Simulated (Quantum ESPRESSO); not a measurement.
# AlAs (F-43m): phonons against volume, part 4 of 9

Aim: how the vibrations of AlAs shift with volume, and the expansion that follows.

What experiment has found for this phase:
- heat capacity C_P per formula unit 45.8 J/mol/K and bulk modulus 77 GPa near room temperature (given in “High-Throughput Prediction of Finite-Temperature Properties using the Quasi-Harmonic Approximation”, 2016, arXiv:1603.06924)

Quantum ESPRESSO 7.5; DFT LDA, scalar-relativistic, plane waves, GBRV ultrasoft pseudopotentials.

So far. Step 3 (Finding the static equilibrium): After the last step pw.x solved the final cell once more on a basis chosen for it, which moves the energy without moving the atoms. Step 4 (Self-consistent run): On a basis chosen for the relaxed cell the pressure is 0.0030 GPa, small enough for phonons.

**5. Zone-centre response**

In a polar crystal the Born charges and ε∞ give the long-range dipole term that a finite supercell misses. They are those of this k-mesh and were not tested on a denser one; where the gap is small they converge slowly, and the LO modes with them.

The input, ph.in:

```
phonons
&inputph
   prefix = 'x'
   outdir = './tmp'
   fildyn = 'x.dyn'
   tr2_ph = 1.0d-18
   epsil = .true.
/
0.000000000 0.000000000 0.000000000
```

The input, scf.in:

```
&control
   calculation = 'scf'
   prefix = 'x'
   outdir = './tmp'
   pseudo_dir = './pseudo'
   tprnfor = .true.
   tstress = .true.
/
&system
   ibrav = 0
   nat = 2
   ntyp = 2
   ecutwfc = 30.0
   ecutrho = 180.0
   occupations = 'fixed'
   nbnd = 6
/
&electrons
   conv_thr = 1.0d-12
   mixing_beta = 0.7
   electron_maxstep = 100
/
ATOMIC_SPECIES
 Al     26.9815  Al.upf
 As     74.9216  As.upf
CELL_PARAMETERS angstrom
     0.000000000    2.818285123    2.818285123
     2.818285123    0.000000000    2.818285123
     2.818285123    2.818285123    0.000000000
ATOMIC_POSITIONS crystal
 Al     0.000000000   0.000000000   0.000000000
 As     0.250000000   0.250000000   0.250000000
K_POINTS automatic
 8 8 8 0 0 0
```

The run is started by

```console
$ OMP_NUM_THREADS=1 mpirun -n 8 ph.x -nk 8 -in ph.in > ph.out
```

The log of the run:

```text
[banner, memory and clock lines left out]
Program PHONON v.7.5

     ./tmp/x.save/

     IMPORTANT: XC functional enforced from input :
     Exchange-correlation= PZ
                           (   1   1   0   0   0   0   0)
     Any further DFT definition will be discarded
     Please, verify this is what you really want

     G-vector sticks info

     Reading collected, re-writing distributed wavefunctions in ./tmp/

     Number and degeneracy of irreps per q-point
       N         xq(1)         xq(2)         xq(3)   N irreps
       1   0.000000000   0.000000000   0.000000000       2
        3   3

     Calculation of q =    0.0000000   0.0000000   0.0000000

     phonons

     bravais-lattice index     =            0
     lattice parameter (alat)  =       7.5318  a.u.
     unit-cell volume          =     302.1213 (a.u.)^3
     number of atoms/cell      =            2
     number of atomic types    =            2
     kinetic-energy cut-off    =      30.0000  Ry
     charge density cut-off    =     180.0000  Ry
     convergence threshold     =      1.0E-18
     beta                      =       0.7000
     number of iterations used =            4
     Exchange-correlation= PZ
                           (   1   1   0   0   0   0   0)

     celldm(1)=    7.53180  celldm(2)=    0.00000  celldm(3)=    0.00000
     celldm(4)=    0.00000  celldm(5)=    0.00000  celldm(6)=    0.00000

     crystal axes: (cart. coord. in units of alat)
               a(1) = (  0.0000  0.7071  0.7071 )
               a(2) = (  0.7071  0.0000  0.7071 )
               a(3) = (  0.7071  0.7071  0.0000 )

     reciprocal axes: (cart. coord. in units 2 pi/alat)
               b(1) = ( -0.7071  0.7071  0.7071 )
               b(2) = (  0.7071 -0.7071  0.7071 )
               b(3) = (  0.7071  0.7071 -0.7071 )

     Atoms inside the unit cell:

     Cartesian axes

     site n.  atom      mass           positions (alat units)
        1  Al     26.9815   tau(    1) = (    0.00000    0.00000    0.00000  )
        2  As     74.9216   tau(    2) = (    0.35355    0.35355    0.35355  )

     Computing dynamical matrix for
                    q = (   0.0000000   0.0000000   0.0000000 )

     25 Sym.Ops. (with q -> -q+G )

     G cutoff =  258.6487  (  12339 G-vectors)     FFT grid: ( 36, 36, 36)
     G cutoff =  172.4325  (   6735 G-vectors)  smooth grid: ( 27, 27, 27)
     number of k points=    29
                       cart. coord. in units 2pi/alat
        k(    1) = (   0.0000000   0.0000000   0.0000000), wk =   0.0039062
        k(    2) = (   0.0883883   0.0883883  -0.0883883), wk =   0.0312500
        k(    3) = (   0.1767767   0.1767767  -0.1767767), wk =   0.0312500
        k(    4) = (   0.2651650   0.2651650  -0.2651650), wk =   0.0312500
        k(    5) = (  -0.3535534  -0.3535534   0.3535534), wk =   0.0156250
        k(    6) = (   0.1767767   0.0000000   0.0000000), wk =   0.0234375
        k(    7) = (   0.2651650   0.0883883  -0.0883883), wk =   0.0937500
        k(    8) = (   0.3535534   0.1767767  -0.1767767), wk =   0.0937500
        k(    9) = (  -0.2651650  -0.4419417   0.4419417), wk =   0.0937500
        k(   10) = (  -0.1767767  -0.3535534   0.3535534), wk =   0.0937500
        k(   11) = (  -0.0883883  -0.2651650   0.2651650), wk =   0.0937500
        k(   12) = (   0.0000000  -0.1767767   0.1767767), wk =   0.0468750
        k(   13) = (   0.3535534   0.0000000   0.0000000), wk =   0.0234375
        k(   14) = (   0.4419417   0.0883883  -0.0883883), wk =   0.0937500
        k(   15) = (  -0.1767767  -0.5303301   0.5303301), wk =   0.0937500
        k(   16) = (  -0.0883883  -0.4419417   0.4419417), wk =   0.0937500
[...]
k(   22) = (   0.3535534   0.1767767   0.0000000), wk =   0.0937500
        k(   23) = (  -0.2651650  -0.4419417   0.6187184), wk =   0.1875000
        k(   24) = (  -0.1767767  -0.3535534   0.5303301), wk =   0.0937500
        k(   25) = (  -0.1767767  -0.5303301   0.7071068), wk =   0.0937500
        k(   26) = (  -0.0883883  -0.4419417   0.6187184), wk =   0.1875000
        k(   27) = (   0.0000000  -0.3535534   0.5303301), wk =   0.0937500
        k(   28) = (  -0.7071068   0.1767767  -0.0000000), wk =   0.0468750
        k(   29) = (  -0.7071068   0.3535534   0.0000000), wk =   0.0234375

     PseudoPot. # 1 for Al read from file:
     ./pseudo/Al.upf
     Pseudo is Ultrasoft + core correction, Zval =  3.0
     Using radial grid of  893 points,  3 beta functions with:
                l(1) =   0
                l(2) =   1
                l(3) =   2
     Q(r) pseudized with  8 coefficients,  rinner =    0.900   0.900   0.900
                                                       0.900   0.900

     PseudoPot. # 2 for As read from file:
     ./pseudo/As.upf
     Pseudo is Ultrasoft + core correction, Zval =  5.0
     Using radial grid of  875 points,  6 beta functions with:
                l(1) =   0
                l(2) =   0
                l(3) =   1
                l(4) =   1
                l(5) =   2
                l(6) =   2
     Q(r) pseudized with  8 coefficients,  rinner =    1.300   1.300   1.300
                                                       1.300   1.300

     Mode symmetry, T_d (-43m)  point group:

     Electric field:
     Dielectric constant
     Born effective charges as d Force / d E

     Atomic displacements:
     There are    2 irreducible representations

     Representation     1      3 modes -  To be done

     Representation     2      3 modes -  To be done

     Alpha used in Ewald sum =   1.9000

     Electric Fields Calculation

      thresh= 1.000E-02 alpha_mix =  0.700 |ddv_scf|^2 =  3.771E-07

      thresh= 6.141E-05 alpha_mix =  0.700 |ddv_scf|^2 =  1.631E-08

      thresh= 1.277E-05 alpha_mix =  0.700 |ddv_scf|^2 =  2.004E-10

      thresh= 1.416E-06 alpha_mix =  0.700 |ddv_scf|^2 =  1.459E-12

      thresh= 1.208E-07 alpha_mix =  0.700 |ddv_scf|^2 =  2.271E-15

      thresh= 4.766E-09 alpha_mix =  0.700 |ddv_scf|^2 =  2.709E-17

      thresh= 5.205E-10 alpha_mix =  0.700 |ddv_scf|^2 =  2.851E-19

     End of electric fields calculation

          Dielectric constant in cartesian axis

          (      10.086392528      -0.000000000      -0.000000000 )
          (      -0.000000000      10.086392528      -0.000000000 )
          (      -0.000000000      -0.000000000      10.086392528 )

          Effective charges (d Force / dE) in cartesian axis without acoustic sum rule applied (asr)

           atom    1  Al    Mean Z*:        2.11310
      Ex  (        2.11310       -0.00000       -0.00000 )
      Ey  (       -0.00000        2.11310       -0.00000 )
      Ez  (        0.00000       -0.00000        2.11310 )
           atom    2  As    Mean Z*:       -2.19842
      Ex  (       -2.19842       -0.00000        0.00000 )
      Ey  (       -0.00000       -2.19842        0.00000 )
      Ez  (        0.00000        0.00000       -2.19842 )

          Effective charges Sum: Mean:       -0.08532
             -0.08532       -0.00000        0.00000
             -0.00000       -0.08532        0.00000
              0.00000        0.00000       -0.08532

          Effective charges (d Force / dE) in cartesian axis with asr applied:
           atom    1  Al    Mean Z*:        2.15576
      E*x (        2.15576        0.00000       -0.00000 )
      E*y (        0.00000        2.15576       -0.00000 )
      E*z (       -0.00000       -0.00000        2.15576 )
           atom    2  As    Mean Z*:       -2.15576
      E*x (       -2.15576       -0.00000        0.00000 )
      E*y (       -0.00000       -2.15576        0.00000 )
      E*z (        0.00000        0.00000       -2.15576 )

     Representation #   1 modes #   1   2   3

     Self-consistent Calculation

      thresh= 1.000E-02 alpha_mix =  0.700 |ddv_scf|^2 =  6.546E-08

      thresh= 2.559E-05 alpha_mix =  0.700 |ddv_scf|^2 =  3.442E-09

      thresh= 5.867E-06 alpha_mix =  0.700 |ddv_scf|^2 =  1.524E-10

      thresh= 1.234E-06 alpha_mix =  0.700 |ddv_scf|^2 =  1.176E-12

      thresh= 1.084E-07 alpha_mix =  0.700 |ddv_scf|^2 =  8.547E-15

      thresh= 9.245E-09 alpha_mix =  0.700 |ddv_scf|^2 =  1.046E-16

      thresh= 1.023E-09 alpha_mix =  0.700 |ddv_scf|^2 =  1.226E-18

      thresh= 1.107E-10 alpha_mix =  0.700 |ddv_scf|^2 =  4.440E-20

     End of self-consistent calculation

     Convergence has been achieved

     Representation #   2 modes #   4   5   6

     Self-consistent Calculation

      thresh= 1.000E-02 alpha_mix =  0.700 |ddv_scf|^2 =  9.084E-09

      thresh= 9.531E-06 alpha_mix =  0.700 |ddv_scf|^2 =  6.635E-10

      thresh= 2.576E-06 alpha_mix =  0.700 |ddv_scf|^2 =  4.062E-12

      thresh= 2.015E-07 alpha_mix =  0.700 |ddv_scf|^2 =  1.136E-13

      thresh= 3.370E-08 alpha_mix =  0.700 |ddv_scf|^2 =  2.560E-15

      thresh= 5.060E-09 alpha_mix =  0.700 |ddv_scf|^2 =  3.544E-17

      thresh= 5.953E-10 alpha_mix =  0.700 |ddv_scf|^2 =  3.501E-19

     End of self-consistent calculation

     Convergence has been achieved

     Number of q in the star =    1
     List of q in the star:
          1   0.000000000   0.000000000   0.000000000

          Dielectric constant in cartesian axis

          (      10.086392528      -0.000000000      -0.000000000 )
          (      -0.000000000      10.086392528      -0.000000000 )
          (      -0.000000000      -0.000000000      10.086392528 )

          Effective charges (d Force / dE) in cartesian axis without acoustic sum rule applied (asr)

           atom    1  Al    Mean Z*:        2.11310
      Ex  (        2.11310       -0.00000       -0.00000 )
      Ey  (       -0.00000        2.11310       -0.00000 )
      Ez  (        0.00000       -0.00000        2.11310 )
           atom    2  As    Mean Z*:       -2.19842
      Ex  (       -2.19842       -0.00000        0.00000 )
      Ey  (       -0.00000       -2.19842        0.00000 )
      Ez  (        0.00000        0.00000       -2.19842 )

          Effective charges Sum: Mean:       -0.08532
             -0.08532       -0.00000        0.00000
             -0.00000       -0.08532        0.00000
              0.00000        0.00000       -0.08532

          Effective charges (d Force / dE) in cartesian axis with asr applied:
           atom    1  Al    Mean Z*:        2.15576
      E*x (        2.15576        0.00000       -0.00000 )
      E*y (        0.00000        2.15576       -0.00000 )
      E*z (       -0.00000       -0.00000        2.15576 )
           atom    2  As    Mean Z*:       -2.15576
      E*x (       -2.15576       -0.00000        0.00000 )
      E*y (       -0.00000       -2.15576        0.00000 )
      E*z (        0.00000        0.00000       -2.15576 )

     Diagonalizing the dynamical matrix

     q = (    0.000000000   0.000000000   0.000000000 )

 **************************************************************************
     freq (    1) =      -0.241525 [THz] =      -8.056393 [cm-1]
     freq (    2) =      -0.241525 [THz] =      -8.056393 [cm-1]
     freq (    3) =      -0.241525 [THz] =      -8.056393 [cm-1]
     freq (    4) =      10.789611 [THz] =     359.902684 [cm-1]
     freq (    5) =      10.789611 [THz] =     359.902684 [cm-1]
     freq (    6) =      10.789611 [THz] =     359.902684 [cm-1]
 **************************************************************************

     Mode symmetry, T_d (-43m)  point group:

     freq (   1-   3) =         -8.1  [cm-1]   --> T_2  G_15 P_4   I+R
     freq (   4-   6) =        359.9  [cm-1]   --> T_2  G_15 P_4   I+R
```

It took 15 s on 8 MPI ranks of Arm Neoverse V1, shared host.

Numbers from this step:

```
Γ frequencies : -8.06, -8.06, -8.06, 359.9, 359.9, 359.9 cm⁻¹ (negative: imaginary)
Γ symmetry    : T_2 G_15 P_4 I+R, T_2 G_15 P_4 I+R, T_2 G_15 P_4 I+R, T_2 G_15 P_4 I+R, T_2 G_15 P_4 I+R, T_2 G_15 P_4 I+R
```

ε∞:

```
10.09  0.00  0.00
 0.00 10.09  0.00
 0.00  0.00 10.09
```

Born charge (rows field, columns displacement), before the sum rule (e), principal values of the symmetric part by kind of site:

| atom | atoms with these values | low | middle | high | mean |
| --- | --- | --- | --- | --- | --- |
| Al1 | 1 | 2.11 | 2.11 | 2.11 | 2.11 |
| As2 | 1 | -2.20 | -2.20 | -2.20 | -2.20 |

In full for As2:

```
-2.20  0.00  0.00
 0.00 -2.20  0.00
 0.00  0.00 -2.20
```

The Born charges sum to zero within 0.085 e; the rest is removed before use. Acoustic frequencies in this log differ from zero by the error of the sum rule, which ph.x does not impose.

[end of part 4 of 9]

[Logs are printed without paths, hosts, clocks, repeated set-up lines and the standing remarks that a program may print on its own settings, such as how far it seeks lower states.]

[Hosts, paths, dates, database ids (printed as entryN), source tags and the programs' standing remarks are cut or masked in the printed files.]

[A step with changed settings may run another functional than the one named; its input shows which.]

[Of the runs on displaced cells, only some may be shown.]
